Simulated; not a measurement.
# Angle-resolved view of the (210) face of CsCl-type CaCd (slab Ca6Cd5)

Aim: the bands that angle-resolved photoemission would see on the (210) face of CsCl-type CaCd (slab Ca6Cd5), and the vacuum level.

Program: an electronic-structure code. Level of theory: DFT, PBEsol, plane-wave PAW, default files, scalar-relativistic, in the first sound run; inputs show where later runs differ. Results are calculated unless marked as measured.

**1. The structure**

Symmetry: Pm-3m, No. 221, cubic system. Conventional cell: a = 3.809 Å, b = 3.809 Å, c = 3.809 Å, α = 90.00°, β = 90.00°, γ = 90.00°. Nearest to Cd lie 8 Ca at 3.30 Å. Nearest to Ca lie 8 Cd at 3.30 Å. Farther neighbours are not listed.

**2. The crystal that the slab is cut from**

The crystal itself, as given and without relaxation, is the reference for what the surface changes.

Input file input.yaml:

```yaml
crystal:
  lattice:
    - [3.80926031, 0.0, 0.0]
    - [0.0, 3.80926031, 0.0]
    - [0.0, 0.0, 3.80926031]
  atoms:
    - { symbol: Cd, position: [0.5, 0.5, 0.5] }
    - { symbol: Ca, position: [0.0, 0.0, 0.0] }
kpoints:
  mp_grid: { grid: [6, 6, 6] }
scf:
  occupations: { method: fermi_dirac, width: 0.05 }
  n_extra_bands: 4
hamiltonian:
  xc: pbesol
  pseudopotentials: { kind: paw }
output:
  forces: true
  stress: true
```

On the command line:

```console
> dft run input.yaml --threads 4 --pin off --max-ram 14336MiB --backend cpu --events-out ev --progress --plain --runs-dir out
```

Numbers of over 12 decimals in the logs are rounded to 6 here.

The program printed:

```text
scf.n_extra_bands = 4 over 15 filled bands (N_el = 30.0): the run solves 19 bands
Engine: dft, aarch64-unknown-linux-gnu
Pseudopotentials: kind: paw
Pseudopotential: Cd, paw, valence charge 20, recommended cutoff 420 eV (normal), Cd.paw
Pseudopotential: Ca, paw, valence charge 10, recommended cutoff 420 eV (normal), Ca.paw
Functional definition: PBEsol
  exchange = pbesol_x
  correlation = pbesol_c
Crystal: 2 atoms, lattice volume = 55.274 Å³
Basis set: ecut = 420 eV, 1045 PW (Γ), exchange–correlation on 54×54×54 points (8 copies of the dense FFT grid, shifted against one another)
Bands: 19, of which v1, the nominal top of the filled ones, is band 15 counted from 1 (14 counted from 0)
Symmetry: 48 space group operations
Space group: Pm-3m (ITA 221), of the structure as read, at distance tolerance 3.8e-5 Å
k-points: 20 of 216
Non-local potential: Cd, projectors of the file, l = 0: 3, l = 1: 2, l = 2: 2, l = 3: 1
Non-local potential: Ca, projectors of the file, l = 0: 3, l = 1: 2, l = 2: 2
PAW form: soft (Blöchl's): semilocal exchange-correlation on the pseudo side does not see the compensation charge
PAW frozen core: Cd, regenerated for the run's functional, and the local potential with it (the file was generated under x = pbe(κ = 0.804, μ = 0.219515), c = pbe(β = 0.066725))
PAW frozen core: Ca, regenerated for the run's functional, and the local potential with it (the file was generated under x = pbe(κ = 0.804, μ = 0.219515), c = pbe(β = 0.066725))
PAW one-centre angular grid: Cd, 590 points (default); XC on 64 Gauss nodes
PAW one-centre angular grid: Ca, 110 points (default); XC on 64 Gauss nodes
Initial density: superposition of atomic densities (neutral atoms: chi_scale 0, normalization atom), corrected by the library's trained network
Initial wavefunctions: pseudopotential atomic-orbital guess
Functional: x = pbesol(κ = 0.804, μ = 0.123457), c = pbesol(β = 0.046)
SCF iter   1: F=—  HF=-9978.485390 eV  |F-HF|=—  |Δ(HF+E_count)|=         —  Δρ=3.80e-3  dr2=6.96e-3  ethr=1.77e-3  ⟨swp⟩=6.0  Hψ=1881  notcnv=0
preconditioner: auto → Kerker (q_TF=auto, 2.464 Å⁻¹)  [metal: Δε(μ)=0.082 eV  Ē_g=13.766 eV  σ=0.050 eV  W_gap=0.34  n_scr=18 (ndim 8)  ℏωp=22.3 eV  f_vac=0.000  D(μ)=3.27/eV (n_scr^D=26)]
SCF iter   2: F=—  HF=-9978.483319 eV  |F-HF|=—  |Δ(HF+E_count)|=   2.07e-3  Δρ=1.34e-3  dr2=9.89e-4  ethr=2.32e-5  ⟨swp⟩=2.0  Hψ=762  notcnv=0
SCF iter   3: F=—  HF=-9978.482946 eV  |F-HF|=—  |Δ(HF+E_count)|=   3.73e-4  Δρ=4.07e-4  dr2=8.75e-5  ethr=3.30e-6  ⟨swp⟩=2.0  Hψ=578  notcnv=0  defer=1
SCF iter   4: F=—  HF=-9978.482899 eV  |F-HF|=—  |Δ(HF+E_count)|=   4.65e-5  Δρ=9.44e-5  dr2=4.40e-6  ethr=2.92e-7  ⟨swp⟩=2.0  Hψ=583  notcnv=0  defer=1
SCF iter   5: F=—  HF=-9978.482899 eV  |F-HF|=—  |Δ(HF+E_count)|=   3.12e-7  Δρ=2.22e-5  dr2=2.07e-7  ethr=1.47e-8  ⟨swp⟩=2.3  Hψ=517  notcnv=0  defer=1
SCF iter   6: F=-9978.482899 eV  HF=-9978.482899 eV  |F-HF|=8.75e-10  |Δ(HF+E_count)|=   8.54e-8  Δρ=4.16e-6  dr2=9.72e-9  ethr=3.33e-10  ⟨swp⟩=3.7  Hψ=1105  notcnv=0
SCF 1 converged in 6 iterations: F = -9978.482899 eV  dr2 = 9.72e-9
  greatest PAW one-centre occupation: 1.000 electrons in one spin orbital (limit 2), on the Cd atom at site 0 (counted from 0), in its partial waves of l = 0
SCF converged after 6 iterations
Free energy (F): -9978.482899 eV
Harris-Foulkes:  -9978.482899 eV  (|F-HF|=8.75e-10)
Internal energy: -9978.458827 eV  (E = F + TS)
E sigma→0 (E₀):  -9978.470863 eV
Entropy (-TS):   -0.024071 eV (-12.036 meV/atom)
Fermi energy:    9.322738 eV
--- Per-component energies (eV) ---
  E_band       = -615.897035
  E_kinetic    = 782.199356
  E_local      = -4320.785226  (includes V_loc(G=0)·N_el)
  E_nonlocal   = 98.876107
  E_hartree    = 1908.317086
  E_xc         = -311.216506
  E_vxc        = -391.258563  (∫ρ·V_xc dr)
  E_paw        = -4848.654229  (= ΣΔE_a)
  E_vpaw       = -601.567485  (= ΣTr[D̂ρ^β])
  E_aug_tail   = 0.000006  (compensation charges beyond the density's cutoff)
  E_ewald      = -3287.656177
  E_core_change = 0.460754  (= ΣΔE_core)
  E_smearing   = -0.024071  (= −TS)
  E_closure    = 0.000000  (closes the sum)
  Σ components = -9978.482899   (vs F -9978.482899, Δ=0.00e0)
--- Forces (eV/Å), atoms counted from 1 ---
  atom   1  Cd     0.00000000    -0.00000000    -0.00000000
  atom   2  Ca     0.00000000    -0.00000000     0.00000000
  max |Σ_I F_I| component: 1.35e-28 eV/Å
--- Stress (GPa, compression-positive) ---
       -0.659869      -0.000000       0.000000
       -0.000000      -0.659869       0.000000
        0.000000       0.000000      -0.659869
  P = ⅓ Tr σ = -0.6599 GPa (-6.599 kbar)
```

Elapsed: 0.57 s, on 4 threads of Arm Neoverse V1, shared host; peak memory 0.31 GiB.

This step gave:

```yaml
free_energy: -9978.4829 eV
energy_at_zero_smearing: -9978.4709 eV
smearing_term_ts: 0.02407 eV
fermi_energy: 9.323 eV
symmetry_operations: 48
pressure: -0.6599 GPa
```

The run ends at a pressure of -0.66 GPa.

**3. Relaxation**

System of this step: Ca6Cd5. The cell holds 11 atoms: 6 Ca and 5 Cd. Its edges and angles: a = 3.809 Å, b = 8.518 Å, c = 21.518 Å, α = 90.0°, β = 90.0°, γ = 90.0°. It derives from CaCd. How the cell was made: not stoichiometric; both faces alike. Regions: L1, 1 atom (1 Ca); L2, 1 atom (1 Cd); L3, 1 atom (1 Ca); mid, 5 atoms (3 Cd and 2 Ca); rest, 3 atoms (2 Ca and 1 Cd). Vacuum lies along c.

Levels and vacuum steps follow bond lengths, so the atoms are relaxed first. 5 atoms are held to stand for the bulk.

Input file input.yaml:

```yaml
crystal:
  lattice:
    - [3.80926031, 0.0, 0.0]
    - [0.0, 8.5177649972, 0.0]
    - [0.0, 0.0, 21.5177649972]
  atoms:
    - { symbol: Ca, position: [1.0, 0.308760851, 0.697924018] }
    - { symbol: Cd, position: [0.5, 0.008760851, 0.658339214] }
    - { symbol: Ca, position: [1.0, 0.708760851, 0.618754411] }
    - { symbol: Cd, position: [0.5, 0.408760851, 0.579169607] }
    - { symbol: Ca, position: [1.0, 0.108760851, 0.539584804] }
    - { symbol: Cd, position: [0.5, 0.808760851, 0.5] }
    - { symbol: Ca, position: [1.0, 0.508760851, 0.460415196] }
    - { symbol: Cd, position: [0.5, 0.208760851, 0.420830393] }
    - { symbol: Ca, position: [1.0, 0.908760851, 0.381245589] }
    - { symbol: Cd, position: [0.5, 0.608760851, 0.341660786] }
    - { symbol: Ca, position: [1.0, 0.308760851, 0.302075982] }
kpoints:
  mp_grid: { grid: [8, 4, 1] }
scf:
  occupations: { method: fermi_dirac, width: 0.05 }
  n_extra_bands: 10
hamiltonian:
  xc: pbesol
  pseudopotentials: { kind: paw }
output:
  forces: true
  write_potential: true
  volumetric_format: []
relax:
  f_tol: 0.03
  max_steps: 45
  constraints: [{ sites: [3, 4, 5, 6, 7] }]
```

The program printed:

```text
[...]
Crystal: 11 atoms, lattice volume = 698.174 Å³
Basis set: ecut = 420 eV, 13703 PW (Γ), exchange–correlation on 54×120×288 points (8 copies of the dense FFT grid, shifted against one another)
Bands: 90, of which v1, the nominal top of the filled ones, is band 80 counted from 1 (79 counted from 0)
Symmetry: 4 space group operations
[...]
k-points: 15 of 32
[...]
SCF iter   1: F=—  HF=-51683.540267 eV  |F-HF|=—  |Δ(HF+E_count)|=         —  Δρ=2.61e-3  dr2=2.10e-1  ethr=1.77e-3  ⟨swp⟩=12.0  Hψ=6519  notcnv=0
[...]
SCF iter   6: F=-51683.526027 eV  HF=-51683.526029 eV  |F-HF|=2.17e-6  |Δ(HF+E_count)|=   1.09e-5  Δρ=2.55e-5  dr2=8.23e-6  ethr=1.41e-8  ⟨swp⟩=13.1  Hψ=12578  notcnv=0
SCF 1 converged in 6 iterations: F = -51683.526027 eV  dr2 = 8.23e-6
[...]
relax step   1: F+E_penalty+E_count = -51683.52602661 eV  Δ(F+E_penalty+E_count) = +0.000e0 eV  max|allowed force component| = 2.900e-1 eV/Å  Δτ_max = 0.0000 Å  (6 SCF iters, dr2 threshold 2.25e-5 eV, accepted)
[...]
iter 1 solved again at ethr=8.85e-5 eV; its pass at ethr=3.10e-3 eV (dr2=1.42e-1 eV) is discarded
[...]
SCF iter   6: F=-51683.611774 eV  HF=-51683.611773 eV  |F-HF|=4.91e-7  |Δ(HF+E_count)|=   9.71e-6  Δρ=1.56e-5  dr2=5.13e-6  ethr=3.28e-9  ⟨swp⟩=10.5  Hψ=11261  notcnv=0
SCF 2 converged in 6 iterations: F = -51683.611774 eV  dr2 = 5.13e-6
relax step   2: F+E_penalty+E_count = -51683.61177350 eV  Δ(F+E_penalty+E_count) = -8.575e-2 eV  max|allowed force component| = 1.086e-1 eV/Å  Δτ_max = 0.1302 Å  (6 SCF iters, dr2 threshold 5.26e-6 eV, accepted)
SCF iter   1: F=—  HF=-51683.638792 eV  |F-HF|=—  |Δ(HF+E_count)|=         —  Δρ=1.75e-3  dr2=8.22e-2  ethr=7.26e-4  ⟨swp⟩=5.3  Hψ=3040  notcnv=0
[...]
SCF iter   8: F=-51683.627881 eV  HF=-51683.627881 eV  |F-HF|=2.72e-8  |Δ(HF+E_count)|=   3.45e-8  Δρ=2.20e-6  dr2=4.44e-8  ethr=6.25e-11  ⟨swp⟩=10.1  Hψ=9322  notcnv=0
SCF 3 converged in 8 iterations: F = -51683.627881 eV  dr2 = 4.44e-8
relax step   3: F+E_penalty+E_count = -51683.62788050 eV  Δ(F+E_penalty+E_count) = -1.611e-2 eV  max|allowed force component| = 5.226e-2 eV/Å  Δτ_max = 0.1166 Å  (8 SCF iters, accepted)
SCF iter   1: F=—  HF=-51683.630937 eV  |F-HF|=—  |Δ(HF+E_count)|=         —  Δρ=4.64e-4  dr2=6.29e-3  ethr=3.01e-5  ⟨swp⟩=3.7  Hψ=2511  notcnv=0
[...]
SCF iter   7: F=-51683.629866 eV  HF=-51683.629866 eV  |F-HF|=2.88e-9  |Δ(HF+E_count)|=   4.45e-8  Δρ=1.05e-6  dr2=1.64e-8  ethr=6.25e-11  ⟨swp⟩=10.1  Hψ=8694  notcnv=0
SCF 4 converged in 7 iterations: F = -51683.629866 eV  dr2 = 1.64e-8
relax step   4: F+E_penalty+E_count = -51683.62986595 eV  Δ(F+E_penalty+E_count) = -1.985e-3 eV  max|allowed force component| = 3.643e-3 eV/Å  Δτ_max = 0.0255 Å  (7 SCF iters, accepted)
NSCF: frozen V_eff on 15 k-points
the band table was solved once a step of the walk had ended and its energy, with any forces and stress, was formed, with the checks that follow a solve (5614 applications of the Hamiltonian). They found nothing against the state; the energy, forces and stress were not computed again (output.eigenvalues in the input reference)
WARN: The output density's exchange-correlation potential varies sharply where the density is thin. Do not read a vacuum level from v_tot or v_xc, or from such a field of the output density. On a cell that repeats whose density bears no net charge and no dipole along the vacuum's axis use v_es (v_loc + v_h of the components); under efield.dipole_correction with no amplitude use v_es + v_field, which holds any externa [...]
SCF converged after 7 iterations
Free energy (F): -51683.629866 eV
[...]
Internal energy: -51683.558776 eV  (E = F + TS)
E sigma→0 (E₀):  -51683.594321 eV
Entropy (-TS):   -0.071090 eV (-6.463 meV/atom)
Fermi energy:    2.525393 eV
[...]
--- Forces (eV/Å), atoms counted from 1 ---
  atom   1  Ca     0.00000000    -0.00071464    -0.00314149
  atom   2  Cd     0.00000000    -0.00144899    -0.00364291
  atom   3  Ca     0.00000000    -0.00170938     0.00154270
  atom   4  Cd     0.00000000     0.03382540     0.03044678
  atom   5  Ca    -0.00000000    -0.03201339    -0.21115948
  atom   6  Cd     0.00000000     0.00000000     0.00000000
  atom   7  Ca     0.00000000     0.03201339     0.21115948
  atom   8  Cd    -0.00000000    -0.03382540    -0.03044678
  atom   9  Ca    -0.00000000     0.00170938    -0.00154270
  atom  10  Cd    -0.00000000     0.00144899     0.00364291
  atom  11  Ca    -0.00000000     0.00071464     0.00314149
  max |Σ_I F_I| component: 6.94e-18 eV/Å
--- Band table (eV; the first three rows and the last of 15) ---
  k-point 0: bands = [... 76 lower, 1.1310, 1.4733, 1.9396, 2.6855, 3.1308, 3.1594, 3.5715, 3.7205, ... 6 higher]
  k-point 1: bands = [... 76 lower, 1.4739, 1.5545, 2.1863, 2.6469, 2.8757, 3.1042, 3.3626, 3.5256, ... 6 higher]
  k-point 2: bands = [... 76 lower, 1.6729, 1.9780, 2.1840, 2.4219, 2.5813, 2.9630, 3.3351, 3.4670, ... 6 higher]
  k-point 14: bands = [... 76 lower, 1.3987, 1.5895, 1.9527, 1.9925, 2.2739, 2.5904, 2.6332, 3.2710, ... 6 higher]
--- Relaxed structure (4 steps of the walk, 4 accepted, 0 SCFs on fresh bases) ---
  F+E_penalty+E_count = -51683.62986595 eV   max|allowed force component| = 3.643e-3 eV/Å
  atoms:
    - { symbol: Ca, position: [1.000000, 0.299087, 0.689672] }
    - { symbol: Cd, position: [0.500000, 0.00978387, 0.649478] }
    - { symbol: Ca, position: [1.000000, 0.707734, 0.617620] }
    - { symbol: Cd, position: [0.500000, 0.408760851, 0.579170] }
    - { symbol: Ca, position: [1.000000, 0.108760851, 0.539584804] }
    - { symbol: Cd, position: [0.500000, 0.808760851, 0.5] }
    - { symbol: Ca, position: [1.000000, 0.508760851, 0.460415] }
    - { symbol: Cd, position: [0.500000, 0.208760851, 0.420830393] }
    - { symbol: Ca, position: [1.000000, 0.909788, 0.382380] }
    - { symbol: Cd, position: [0.500000, 0.607738, 0.350522] }
    - { symbol: Ca, position: [1.000000, 0.318435, 0.310328] }
```

Run time: 61 s. Hardware: 4 threads; peak memory 1.8 GiB; 4 min of CPU time.

The steps of the relaxation:

```
step  energy less that of the first step (eV)  largest force component (eV/Å)
   1                                   0.0000                          0.2900
   2                                  -0.0857                          0.1086
   3                                  -0.1019                          0.0523
   4                                  -0.1038                          0.0036
```

The run keeps the 4 symmetry operations that it works with, so distortions that break them were not tested.

The atoms that moved most (Å):

```
atom     dx      dy      dz  length
Ca11  0.000   0.082   0.178   0.196
 Ca1  0.000  -0.082  -0.178   0.196
Cd10  0.000  -0.009   0.191   0.191
 Cd2  0.000   0.009  -0.191   0.191
 Ca9  0.000   0.009   0.024   0.026
 Ca3  0.000  -0.009  -0.024   0.026
```

Numbers from this step:

```yaml
free_energy: -51683.6299 eV
energy_at_zero_smearing: -51683.5943 eV
smearing_term_ts: 0.07109 eV
fermi_energy: 2.525 eV
symmetry_operations: 4
work_function_upper_face: 2.874 eV
work_function_lower_face: 2.874 eV
```

The relaxation ends 9.4 meV an atom lower, with a largest force component of 0.0036 eV/Å on the free atoms.

**4. Bands by layer**

This is the main run. States are solved along the surface zone's path and weighed by where they lie along the normal, since photoemission sees the top layers.

Input file input.yaml:

```yaml
crystal:
  lattice:
    - [3.80926031, 0.0, 0.0]
    - [0.0, 8.5177649972, 0.0]
    - [0.0, 0.0, 21.5177649972]
  atoms:
    - { symbol: Ca, position: [1.0, 0.2990869804, 0.6896718628] }
    - { symbol: Cd, position: [0.5, 0.0097838688, 0.6494781951] }
    - { symbol: Ca, position: [1.0, 0.7077336244, 0.6176199323] }
    - { symbol: Cd, position: [0.5, 0.408760851, 0.579169607] }
    - { symbol: Ca, position: [1.0, 0.108760851, 0.539584804] }
    - { symbol: Cd, position: [0.5, 0.808760851, 0.5] }
    - { symbol: Ca, position: [1.0, 0.508760851, 0.460415196] }
    - { symbol: Cd, position: [0.5, 0.208760851, 0.420830393] }
    - { symbol: Ca, position: [1.0, 0.9097880776, 0.3823800677] }
    - { symbol: Cd, position: [0.5, 0.6077378332, 0.3505218049] }
    - { symbol: Ca, position: [1.0, 0.3184347216, 0.3103281372] }
kpoints:
  mp_grid: { grid: [10, 6, 1] }
scf:
  occupations: { method: fermi_dirac, width: 0.05 }
  n_extra_bands: 20
hamiltonian:
  xc: pbesol
  pseudopotentials: { kind: paw }
output:
  forces: true
  write_potential: true
  volumetric_format: []
  dos:
    projected: true
    de: 0.05
    e_range: [-30, 12]
    method: { smearing: { sigma: 0.15, scheme: gaussian } }
  eigenstates:
    kpoints:
      - [0.5, 0.0, 0.0]
      - [0.45833333, 0.0, 0.0]
      - [0.41666667, 0.0, 0.0]
      - [0.375, 0.0, 0.0]
      - [0.33333333, 0.0, 0.0]
      - [0.29166667, 0.0, 0.0]
      # [... 28 more points ...]
      - [0.5, 0.16666667, 0.0]
      - [0.5, 0.08333333, 0.0]
    e_range: [-8.0, 4.0]
    unfold:
      supercell_matrix: [[1, 0, 0], [0, 1, 0], [0, 0, 1]]
      layers:
        axis: 3
        edges: [0.124435, 0.430727, 0.430827, 0.569172, 0.569272, 0.875564]
```

The program printed:

```text
[...]
Crystal: 11 atoms, lattice volume = 698.174 Å³
Basis set: ecut = 420 eV, 13703 PW (Γ), exchange–correlation on 54×120×288 points (8 copies of the dense FFT grid, shifted against one another)
Bands: 100, of which v1, the nominal top of the filled ones, is band 80 counted from 1 (79 counted from 0)
Symmetry: 4 space group operations
[...]
k-points: 24 of 60
[...]
SCF iter   1: F=—  HF=-51683.688725 eV  |F-HF|=—  |Δ(HF+E_count)|=         —  Δρ=2.83e-3  dr2=1.52e-1  ethr=1.77e-3  ⟨swp⟩=12.2  Hψ=12056  notcnv=0  defer=63
[...]
SCF iter   8: F=-51683.659120 eV  HF=-51683.659120 eV  |F-HF|=2.25e-8  |Δ(HF+E_count)|=   3.77e-8  Δρ=3.44e-6  dr2=9.75e-8  ethr=6.25e-11  ⟨swp⟩=21.8  Hψ=19184  notcnv=0
SCF 1 converged in 8 iterations: F = -51683.659120 eV  dr2 = 9.75e-8
[...]
SCF converged after 8 iterations
Free energy (F): -51683.659120 eV
[...]
Internal energy: -51683.602303 eV  (E = F + TS)
E sigma→0 (E₀):  -51683.630712 eV
Entropy (-TS):   -0.056817 eV (-5.165 meV/atom)
Fermi energy:    2.514753 eV
[...]
--- Forces (eV/Å), atoms counted from 1 ---
  atom   1  Ca    -0.00000000    -0.00729880    -0.01140290
  atom   2  Cd     0.00000000     0.00673154     0.00293292
  atom   3  Ca    -0.00000000    -0.00287427    -0.01080840
  atom   4  Cd    -0.00000000     0.05342467     0.02411877
  atom   5  Ca    -0.00000000    -0.05083409    -0.22234560
  atom   6  Cd     0.00000000     0.00000000     0.00000000
  atom   7  Ca     0.00000000     0.05083409     0.22234560
  atom   8  Cd     0.00000000    -0.05342467    -0.02411877
  atom   9  Ca     0.00000000     0.00287427     0.01080840
  atom  10  Cd    -0.00000000    -0.00673154    -0.00293292
  atom  11  Ca     0.00000000     0.00729880     0.01140290
  max |Σ_I F_I| component: 6.94e-18 eV/Å
--- Band table (eV; the first three rows and the last of 24) ---
  k-point 0: bands = [... 76 lower, 1.1377, 1.4820, 1.9460, 2.6889, 3.1364, 3.1703, 3.5747, 3.7259, ... 16 higher]
  k-point 1: bands = [... 76 lower, 1.2890, 1.4684, 2.1427, 2.6557, 2.9355, 3.2601, 3.4925, 3.5734, ... 16 higher]
  k-point 2: bands = [... 76 lower, 1.5589, 1.8544, 2.1244, 2.5752, 2.8020, 3.1460, 3.1634, 3.4967, ... 16 higher]
  k-point 23: bands = [... 76 lower, 1.3993, 1.5994, 1.9704, 2.0019, 2.2776, 2.5980, 2.6440, 3.2750, ... 16 higher]
```

Wall time 75 s (4 threads); peak memory 2.6 GiB.

This step gave:

```
free energy                                    : -51683.6591 eV
energy at zero smearing                        : -51683.6307 eV
smearing term TS                               : 0.05682 eV
Fermi energy                                   : 2.515 eV
zero of energy                                 : Fermi level
share of occupied states in no projected shell : 0.0582 of the occupied states in the window
DOS at the Fermi level                         : 7.038 states/eV/cell
work function, upper face                      : 2.877 eV
work function, lower face                      : 2.877 eV
```

A(k,E), total over k along the path and E. Zero: Fermi level.

Ten even steps from '0' (0.0 eV⁻¹) to '9' (10.7 eV⁻¹), each cell a mean:
```
7789999999988888877788789998888889877
7666677777777776666677765556777776667
6665334689999877776667555555544445666
2212357665444565445555775323345543222
4444564433333233432222346642211223444
3346533111111122223333445655444333333
6774443322111111343333333575554455556
2123422222222123222222221025333222222
1111022222222210111110001100332342211
0010000122212111000000110001123212100
4410000000111111111111000110000012244
2233200000000000000000111000112222222
1111243200000001111111000012223332211
1111001344333321000000001221322111111
0010111000111111111112221132000000000
0001101111000012112211013300000000000
0000011000111111111112320000000000000
0000000111000000112210000000000000000
0000000000111111000000000000000000000
0000000000000000000000000000000000000
0000000000000000000000000000000000000
0000000000000000000000000000000000000
```
Columns: k along the path (Å⁻¹) from 0 to 2.39 (not evenly spaced); rows upwards: E (eV) from -7.7 to 2.55.

[end of part 1 of 3]

[Logs are printed without paths, hosts, clocks, repeated set-up lines and the standing remarks that a program may print on its own settings, such as how far it seeks lower states.]

[Hosts, paths, dates, database ids (printed as entryN), source tags and the programs' standing remarks are cut or masked in the printed files.]

[Maps of the electrostatic potential energy from the program leave out the sawtooth potential of an applied field or a dipole correction, so their vacuum need not be flat; work functions include it.]
